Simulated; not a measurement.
The system is Fe3N, space group P6_322.

```yaml
crystal:
  lattice:
    - [4.71600, 0.00000, 0.00000]
    - [-2.35800, 4.08418, 0.00000]
    - [0.00000, 0.00000, 4.39400]
  atoms:
    - { symbol: Fe, position: [0.00000, 0.66655, 0.00000] }
    - { symbol: Fe, position: [0.33345, 0.33345, 0.00000] }
    - { symbol: Fe, position: [0.66655, 0.00000, 0.00000] }
    - { symbol: Fe, position: [0.33345, 0.00000, 0.50000] }
    - { symbol: Fe, position: [0.66655, 0.66655, 0.50000] }
    - { symbol: Fe, position: [0.00000, 0.33345, 0.50000] }
    - { symbol: N, position: [0.33333, 0.66667, 0.25000] }
    - { symbol: N, position: [0.66667, 0.33333, 0.75000] }
```

Method: PBEsol; plane-wave spin-polarised DFT, collinear, default PAW files, self-consistent single point. Run with cutoff 420 eV, 10×10×8 k-mesh, Fermi-Dirac occupations, smearing width 0.05 eV, search for lower states off, initial order ferro ++++++, supercell matrix ([1, 0, 0], [0, 1, 0], [0, 0, 1]), start orbitals atoms, PAW set soft 2, starting moments 2.8 2.8 2.8 2.8 2.8 2.8 0 0 μB. The run is spin-polarised. Functional: PBEsol. The cell is a database entry; whether it is the phase that this substance takes at low temperature was not checked, so the results belong to this structure alone. The program's own search for lower states was off in the run that this rests on.

Q: What does the calculation give for the site moment?

The site moments add up to 11.81 μB, near the cell's 12.56 μB; the rest lies between the atoms. Symmetry leaves 2 kinds of site among the 8 atoms, and equivalent atoms carry values of equal size. Of the site moment by atom, the largest in size is 1.99 μB, on Fe1.

Site moment by atom:

```tsv
atom	site moment (μB)
Fe1	1.99
Fe2	1.99
Fe3	1.99
Fe4	1.99
Fe5	1.99
Fe6	1.99
N7	-0.06
N8	-0.06
```

Run time: 30 s on 4 threads of Arm Neoverse V2, shared host (SCF, PBEsol, spin-polarised, Fe3N, 8 atoms, k-mesh 10×10×8, cutoff 420 eV).

[Logs and program files are shortened in this print: banners, set-up blocks, solver, clock and traceback lines can be left out without a mark of their own.]

[Logs are printed without paths, hosts, clocks, repeated set-up lines and the standing remarks that a program may print on its own settings, such as how far it seeks lower states.]

[Hosts, paths, dates, database ids (printed as entryN), source tags and the programs' standing remarks are cut or masked in the printed files.]

[Where a cell is said to come from a database of computed structures, the database is the Materials Project.]
